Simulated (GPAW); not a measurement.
# The O K excitation threshold of IrO2 (P4_2/mnm) under uniform strain

For each volume the threshold was computed as E(hole, excited electron kept) − E(ground) (GPAW, PBE, 12-atom cell, total energies on 5×5×5 k points, hole spin-paired, without spin-orbit coupling). The values are raw, 9 eV above the value with the free atom's term for the hole's spin taken off; only their change is used. The threshold is the spectrum's zero, where absorption may be weak, not the visible edge.

| volume | ln(V/V₀) | threshold (eV) |
| --- | --- | --- |
| V × 0.94 | -0.06188 | 539.005 |
| V × 0.97 | -0.03046 | 538.871 |
| V × 1 | +0.00000 | 538.740 |
| V × 1.03 | +0.02956 | ? |
| V × 1.06 | +0.05827 | 538.491 |

Fit a straight line in ln(V/V₀), give its slope, and predict the threshold at V × 1.03.

The means of the given rows are x̄ = -0.00852 and Ē = 538.777 eV. Σ(x − x̄)(E − Ē) = -0.03365 and Σ(x − x̄)² = 0.007862, so the slope is -4.28 eV, and the line passes the given rows within 0.000 eV. At x = +0.02956 it gives 538.777 + (-4.28) × (+0.03808) = 538.614 eV. The run gives 538.612 eV, a miss of +0.002 eV over a total move of -0.514 eV. The slope is the clamped-ion volume deformation potential of the Fermi level against the O 1s level, with the hole's relaxation included: the threshold falls by 0.043 eV for 1 % of expansion. The excited electron's band filling changes with volume too and isn't taken out.

Measured cost of this study's runs, whether or not they are used above (GPAW, PBE, IrO2, cutoff 500 eV), all on 4 MPI ranks of Arm Neoverse V1, shared host:

| run | atoms | k-mesh | spectrum's k-mesh | empty bands | core hole | wall time |
| --- | --- | --- | --- | --- | --- | --- |
| SCF | 6 | 6×6×8 | – | – | – | 22 s |
| core-level spectrum | 12 | 5×5×5 | 7×7×7 | 99 | XCH | 6 min |
| core-level spectrum | 12 | 5×5×5 | 7×7×7 | 95 | XCH | 5.4 min |
| core-level spectrum | 12 | 5×5×5 | 7×7×7 | 97 | XCH | 6 min |
| core-level spectrum | 12 | 5×5×5 | 7×7×7 | 102 | XCH | 6.2 min |
| core-level spectrum | 12 | 5×5×5 | 7×7×7 | 104 | XCH | 6.7 min |

[Hosts, paths, dates, database ids (printed as entryN), source tags and the programs' standing remarks are cut or masked in the printed files.]

[Lists of maxima count a maximum above −3 eV only where it reaches 4 % of the highest in the window and stands out from its surroundings by 2 % of it (1.5 % where it reaches 55 %); shoulders and weaker maxima are passed over, and of the rest the first, up to two pre-edge ones and the few strongest are named.]
